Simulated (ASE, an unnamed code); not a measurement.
# Settings and their price: bare YSe nanowire along [001] (64 atoms)

The cell holds 64 atoms: 32 Y and 32 Se. Cell: a = 17.555 Å, b = 17.555 Å, c = 11.406 Å, α = 90.0°, β = 90.0°, γ = 90.0°. It derives from YSe (rock-salt). Square section of size parameter 4.53 Å cut from rock-salt YSe (a = 5.703 Å) along [001], 2 periods, 9 Å of vacuum; not relaxed, displaced by a Gaussian of 0.02 Å. Vacuum lies along a and b. The structure repeats along c.

Geometry: as built.

Reference run: Kohn-Sham DFT, PBE, PAW (set soft_2), plane waves (unnamed code), cutoff 420 eV, Γ point, fermi-dirac smearing of 0.025 eV.

- r.m.s. force component: 0.5828 eV/Å
- spacing of highest filled and lowest empty level: 0.0249 eV
- SCF cycles: 12
- time: 48 s on 8 threads of Arm Neoverse V2, shared host

Q: Estimate how much each variant changes the results, and its time and memory.
- functional PBEsol
- k-mesh 1×1×2
- support functions low
- own harder PAW set (580 eV)
- r2SCAN+rVV10 (500 eV)
- functional revPBE
- cutoff 200 eV
- accuracy high

Each row is set against the plane-wave reference (Kohn-Sham DFT, PBE, PAW (set soft_2), plane waves; r.m.s. force component 0.583 eV/Å). Energies are set beside the reference only for runs with its functional, potentials and electron count. Times are for 8 threads of Arm Neoverse V2, shared host. The reference's time includes grids, which some other runs skip.

```
                        run  Δ force, r.m.s. (meV/Å)  share of r.m.s. force (%)  Δ energy (meV/atom)  cycles     time  host memory (GiB)
                  reference                        -                          -                    -      12     48 s                4.7
          functional PBEsol                      104                       17.8                    -      11     45 s                4.7
               k-mesh 1×1×2                     82.2                       14.1                 8.96      12    2 min                9.1
      support functions low                    0.193                     0.0331               -0.230      18  3.3 min                6.2
own harder PAW set (580 eV)                    0.127                     0.0218                    -      14     89 s                7.8
      r2SCAN+rVV10 (500 eV)                     56.1                       9.63                    -      11  3.4 min                 12
          functional revPBE                     49.8                       8.55                    -      12     46 s                4.7
              cutoff 200 eV                     9.85                       1.69                 1786      15     20 s                1.9
              accuracy high                    0.002                     4.0e-4                    0      12     46 s                5.0
```

Among the changes of functional, dispersion, potentials or spin set against this reference, functional PBEsol moves the forces most, by 104 meV/Å r.m.s. (18 %). Among numerical settings the force difference runs from 0.002 meV/Å (accuracy high) to 82 meV/Å (k-mesh 1×1×2). The tighter setting k-mesh 1×1×2 moves forces by 14 %, so the reference isn't converged in that respect. At 64 atoms the run with support functions low takes roughly 4.2 times the time of plane waves (whose run also made extra analyses, so the like-for-like ratio is larger), in 18 SCF cycles against 12. Differences between support functions and plane waves include what basis error the plane-wave run still has. 

[Logs are printed without paths, hosts, clocks, repeated set-up lines and the standing remarks that a program may print on its own settings, such as how far it seeks lower states.]

[Hosts, paths, dates, database ids (printed as entryN), source tags and the programs' standing remarks are cut or masked in the printed files.]
